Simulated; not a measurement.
# Germanium (Fd-3m, 2 atoms a cell): bands and screening cutoff converge together

Can the band sum of G0W0 be converged at a fixed screening cutoff? A test on Germanium (Fd-3m, 2 atoms a cell).

Main program and level: unnamed code; G0W0 on r2SCAN, plane waves, PAW; PAW set soft_1.

Report form: the programs' logs are mostly left out.

## 1. Set-up

Symmetry: Fd-3m, No. 227, cubic system. Conventional cell: a = 5.658 Å, b = 5.658 Å, c = 5.658 Å, α = 90.00°, β = 90.00°, γ = 90.00°. Nearest to Ge lie 4 Ge at 2.45 Å.

The cell and positions come from the Crystallography Open Database and are kept as given unless a step says otherwise.

## 2. 36 empty bands, screening to 50 eV

G0W0 replaces the xc potential by the self-energy, built once from these orbitals. Only a window of levels is corrected, while the sums run over the empty bands that the input names. This step takes PAW set soft_1 files.

Contents of input.yaml:

```yaml
crystal:
  lattice:
    - [0.0, 2.82891, 2.82891]
    - [2.82891, 0.0, 2.82891]
    - [2.82891, 2.82891, 0.0]
  atoms:
    - { symbol: Ge, position: [0.0, 0.0, 0.0] }
    - { symbol: Ge, position: [0.25, 0.25, 0.25] }
kpoints:
  mp_grid: { grid: [6, 6, 6] }
hamiltonian:
  xc: r2scan
  pseudopotentials: { kind: paw, paw: { folder: soft_1 } }
scf:
  occupations: { method: fixed }
gw:
  n_empty_bands: 36
  ecut_chi: 50
  qp_bands: [v2, c2]
  qp_kpoints: band_edges
  screening: { model: contour_deformation }
```

The run is started by

```console
$ dft run input.yaml --threads 4 --pin off --max-ram 138240MiB --backend cuda --events-out ev --progress --plain --runs-dir out --devices 1 --max-vram 26GiB
```

Elapsed: 9.9 s, on 1 × NVIDIA H100 80GB HBM3 (shared by 3 runs) with 4 threads of AMD EPYC 7R13 (Zen 3), shared host; peak memory 1.1 GiB; 14 s of CPU time.

This step gave:

- bands summed: 50
- RPA ε∞ on this mesh (eigenvalues): 91.79, 91.79, 91.79
- plane waves in the screening matrix: 27
- q-points in the mesh: 216
- G0W0 gap on the mesh: 0.7336 eV
- k of the valence top: 0, 0, 0
- k of the conduction bottom: 0, 0, -0.5
- starting gap on the mesh: 0.4437 eV
- Z at the valence top: 0.7700
- Z at the conduction bottom: 0.7727
- least direct G0W0 gap on the computed points: 1.129 eV

The gap on the mesh goes from 0.44 eV to 0.73 eV, a correction of +0.29 eV, though a band edge has moved to another state.

## 3. 188 empty bands, screening to 50 eV

input.yaml, as its differences from that of step 2:

```diff
@@ -16,3 +16,3 @@
 gw:
-  n_empty_bands: 36
+  n_empty_bands: 188
   ecut_chi: 50
```

The job ended after 8.9 s (1 × NVIDIA H100 80GB HBM3 (shared by 3 runs) with 4 threads; peak memory 1.2 GiB; 15 s of CPU time).

This step gave:

| Item | Value |
| --- | --- |
| bands summed | 202 |
| RPA ε∞ on this mesh (eigenvalues) | 92.05, 92.05, 92.05 |
| plane waves in the screening matrix | 27 |
| G0W0 gap on the mesh | 0.7238 eV |
| k of the valence top | 0, 0, 0 |
| k of the conduction bottom | 0, 0, -0.5 |
| starting gap on the mesh | 0.4437 eV |
| least direct G0W0 gap on the computed points | 1.029 eV |

Against the run with 6×6×6 mesh, 36 empty bands, screening to 50 eV, PAW set soft_1 files, the gap moves by −0.010 eV.

## 4. 102 empty bands, screening to 100 eV

Bands and screening cutoff are moved together, since each hides the error of the other.

input.yaml, as its differences from that of step 3:

```diff
@@ -16,4 +16,4 @@
 gw:
-  n_empty_bands: 188
-  ecut_chi: 50
+  n_empty_bands: 102
+  ecut_chi: 100
   qp_bands: [v2, c2]
```

It took 11 s on 1 × NVIDIA H100 80GB HBM3 (shared by 3 runs) with 4 threads; peak memory 1.2 GiB.

The G0W0 gap on the mesh is 0.794 eV.

## 5. 534 empty bands, screening to 100 eV

input.yaml, as its differences from that of step 4:

```diff
@@ -16,3 +16,3 @@
 gw:
-  n_empty_bands: 102
+  n_empty_bands: 534
   ecut_chi: 100
```

Elapsed: 24 s, on 1 × NVIDIA H100 80GB HBM3 (shared by 3 runs) with 4 threads; peak memory 1.7 GiB; 44 s of CPU time.

The G0W0 gap on the mesh is 0.753 eV.

## 6. 36 empty bands, screening to 150 eV

input.yaml, as its differences from that of step 5:

```diff
@@ -16,4 +16,4 @@
 gw:
-  n_empty_bands: 534
-  ecut_chi: 100
+  n_empty_bands: 36
+  ecut_chi: 150
   qp_bands: [v2, c2]
```

Wall time 12 s (1 × NVIDIA H100 80GB HBM3 (shared by 3 runs) with 4 threads); peak memory 1.2 GiB; 13 s of CPU time.

The G0W0 gap on the mesh is 0.796 eV.

## 7. 188 empty bands, screening to 150 eV

input.yaml, as its differences from that of step 6:

```diff
@@ -16,3 +16,3 @@
 gw:
-  n_empty_bands: 36
+  n_empty_bands: 188
   ecut_chi: 150
```

The job ended after 13 s (1 × NVIDIA H100 80GB HBM3 (shared by 3 runs) with 4 threads; peak memory 1.3 GiB).

The G0W0 gap on the mesh is 0.767 eV.

## 8. 335 empty bands, screening to 220 eV

input.yaml, as its differences from that of step 7:

```diff
@@ -16,4 +16,4 @@
 gw:
-  n_empty_bands: 188
-  ecut_chi: 150
+  n_empty_bands: 335
+  ecut_chi: 220
   qp_bands: [v2, c2]
```

It took 23 s on 1 × NVIDIA H100 80GB HBM3 (shared by 3 runs) with 4 threads; peak memory 1.6 GiB.

The G0W0 gap on the mesh is 0.716 eV.

## 9. 102 empty bands, screening to 300 eV

input.yaml, as its differences from that of step 8:

```diff
@@ -16,4 +16,4 @@
 gw:
-  n_empty_bands: 335
-  ecut_chi: 220
+  n_empty_bands: 102
+  ecut_chi: 300
   qp_bands: [v2, c2]
```

Run time: 13 s. Hardware: 1 × NVIDIA H100 80GB HBM3 (shared by 3 runs) with 4 threads; peak memory 2 GiB.

The G0W0 gap on the mesh is 0.795 eV.

## 10. 534 empty bands, screening to 300 eV

input.yaml, as its differences from that of step 9:

```diff
@@ -16,3 +16,3 @@
 gw:
-  n_empty_bands: 102
+  n_empty_bands: 534
   ecut_chi: 300
```

It took 37 s on 1 × NVIDIA H100 80GB HBM3 (shared by 3 runs) with 4 threads; peak memory 2.2 GiB; 70 s of CPU time.

The G0W0 gap on the mesh is 0.679 eV.

## 11. The grid

Start r2SCAN, 6×6×6 mesh. Times are wall times on 1 × NVIDIA H100 80GB HBM3 (shared by 3 runs) with 4 threads of AMD EPYC 7R13 (Zen 3), shared host, good to a factor of about two.

```csv
cutoff (eV),plane waves at q = 0,bands summed,gap (eV),Σc valence (eV),Σc conduction (eV),time
50,27,50,0.734,1.13,-3.18,9.9 s
50,27,202,0.724,0.90,-3.42,8.9 s
100,113,116,0.794,0.72,-3.52,11 s
100,113,548,0.753,0.60,-3.69,24 s
150,169,50,0.796,1.05,-3.20,12 s
150,169,202,0.767,0.59,-3.68,13 s
220,331,349,0.716,0.52,-3.81,23 s
300,531,116,0.795,0.72,-3.53,13 s
300,531,548,0.679,0.49,-4.23,37 s
```

## 12. Summary of results

```json
{
  "50 bands, 50 eV": "0.734 eV",
  "202 bands, 50 eV": "0.724 eV",
  "116 bands, 100 eV": "0.794 eV",
  "548 bands, 100 eV": "0.753 eV",
  "50 bands, 150 eV": "0.796 eV",
  "202 bands, 150 eV": "0.767 eV",
  "349 bands, 220 eV": "0.716 eV",
  "116 bands, 300 eV": "0.795 eV",
  "548 bands, 300 eV": "0.679 eV",
  "mesh and start": "6×6×6, r2SCAN"
}
```

In words: At 50 eV, going from 50 to 202 bands moves the gap by −0.01 eV. At 100 eV, going from 116 to 548 bands moves the gap by −0.04 eV. At 150 eV, going from 50 to 202 bands moves the gap by −0.03 eV. At 300 eV, going from 116 to 548 bands moves the gap by −0.12 eV. At 50 bands, raising the cutoff from 50 to 150 eV moves it by +0.06 eV. At 202 bands, raising the cutoff from 50 to 150 eV moves it by +0.04 eV. At 116 bands, raising the cutoff from 100 to 300 eV moves it by +0.001 eV. At 548 bands, raising the cutoff from 100 to 300 eV moves it by −0.07 eV. Gaps are over the mesh's points; an edge off the mesh would be missed. A low cutoff hides what high bands add, so a band series at one cutoff can look settled before the gap is. The 6×6×6 mesh is coarse for this cell (its supercell is 24 Å along the shortest edge). The RPA ε∞ on it, from the r2SCAN start, is 90.51; such meshes misread the long-range screening, most where the gap is narrow. On this mesh the RPA ε∞ passes 90, more than nearly any semiconductor shows; a coarse mesh does this where one point with a narrow direct gap carries much weight. The screening is then too strong, and the G0W0 gap should not be taken as the material's. The many-body steps are scalar-relativistic: spin-orbit coupling is not in them.

[Paths, hosts, dates, memory and timing lines, banners, echoed tables and standing remarks are left out of the program output.]

[Logs are printed without paths, hosts, clocks, repeated set-up lines and the standing remarks that a program may print on its own settings, such as how far it seeks lower states.]

[Runs of the session that timed out or met a known fault of the program may be left out.]

[Cells called generated may have been cut or substituted from an entry of the Crystallography Open Database or the Materials Project.]

[Hosts, paths, dates, database ids (printed as entryN), source tags and the programs' standing remarks are cut or masked in the printed files.]
